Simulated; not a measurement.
Consider CdIn2S4 (Cadmoindite).

```
Cd In S
1.0
     0.00000    5.39850    5.39850
     5.39850    0.00000    5.39850
     5.39850    5.39850    0.00000
Cd In S
2 4 8
Direct
  0.00000 0.00000 0.00000
  0.25000 0.25000 0.25000
  0.62500 0.62500 0.62500
  0.12500 0.62500 0.62500
  0.62500 0.62500 0.12500
  0.62500 0.12500 0.62500
  0.38600 0.38600 0.38600
  0.40800 0.86400 0.86400
  0.38600 0.38600 0.84200
  0.86400 0.40800 0.86400
  0.84200 0.38600 0.38600
  0.86400 0.86400 0.86400
  0.38600 0.84200 0.38600
  0.86400 0.86400 0.40800
```

The cell and positions come from the Crystallography Open Database and are kept as given unless a step says otherwise. PAW set soft_2, made with PBE.

Gaps computed with an electronic-structure code without a self-energy: LDA 1.14 eV, LDA+SOC 1.14 eV, r2SCAN 2.01 eV and PBE0 3.17 eV.

Q: What gap should G0W0 on LDA give (2×2×2 mesh, 1059 empty bands, screening to 130 eV, default PAW files)?

About 2.09 eV: on its mesh the run moves the gap from 1.17 eV by +0.95 eV, and the mesh misses the edges by 0.03 eV. Among the scalar-relativistic levels given, r2SCAN is nearest (−0.08 eV). Bands and cutoff are finite, so the gap is not at the basis limit. The miss can reach some tenths of an eV and take either sign; the mesh is an error of its own. The 2×2×2 mesh is coarse for this cell (its supercell is 15 Å along the shortest edge). The RPA ε∞ on it, from the LDA start, is 12.37; such meshes misread the long-range screening, most where the gap is narrow. The many-body steps are scalar-relativistic: spin-orbit coupling is not in them.

Wall times in the study that this comes from, which may hold more runs than are used here (CdIn2S4, 14 atoms), all on 1 × NVIDIA H100 80GB HBM3 (shared by up to 6 runs) with 3 threads of AMD EPYC 7R13 (Zen 3), shared host:

| run | level | k-mesh | cutoff | empty bands | screening cutoff | frequencies | runs | wall time |
| --- | --- | --- | --- | --- | --- | --- | --- | --- |
| SCF and bands | LDA | 4×4×4 | 420 eV | – | – | – | 1 | 11 s |
| G0W0 | LDA | 2×2×2 | 420 eV to 710 eV | 174 to 1569 | 39 eV to 169 eV | contour deformation; plasmon pole | 6 | 11 to 35 s each |
| SCF and bands | HSE06 | 2×2×2 | 420 eV | – | – | – | 1 | 35 s |
| SCF and bands | r2SCAN | 4×4×4 | 500 eV | – | – | – | 1 | 11 s |
| SCF and bands | LDA, spin-orbit | 4×4×4 | 420 eV | – | – | – | 1 | 9.1 s |
| G0W0 | HSE06 | 2×2×2 | 420 eV | 1059 | 130 eV | contour deformation | 1 | 87 s |
| SCF and optical response | LDA | 4×4×4 | 420 eV | – | – | – | 1 | 40 s |
| dielectric response | LDA | 4×4×4 | 420 eV | – | – | – | 1 | 71 s |
| G0W0 (altered settings) | LDA | 2×2×2 | 1387.8 eV | 332 | 100 eV | contour deformation | 1 | 22 s |
| SCF and bands | PBE0 | 2×2×2 | 420 eV | – | – | – | 1 | 32 s |
| G0W0 | PBE0 | 2×2×2 | 420 eV | 1059 | 130 eV | contour deformation | 1 | 91 s |

[Paths, hosts, dates, memory and timing lines, banners, echoed tables and standing remarks are left out of the program output.]

[Logs are printed without paths, hosts, clocks, repeated set-up lines and the standing remarks that a program may print on its own settings, such as how far it seeks lower states.]

[Runs of the session that timed out or met a known fault of the program may be left out.]

[Cells called generated may have been cut or substituted from an entry of the Crystallography Open Database or the Materials Project.]

[Hosts, paths, dates, database ids (printed as entryN), source tags and the programs' standing remarks are cut or masked in the printed files.]
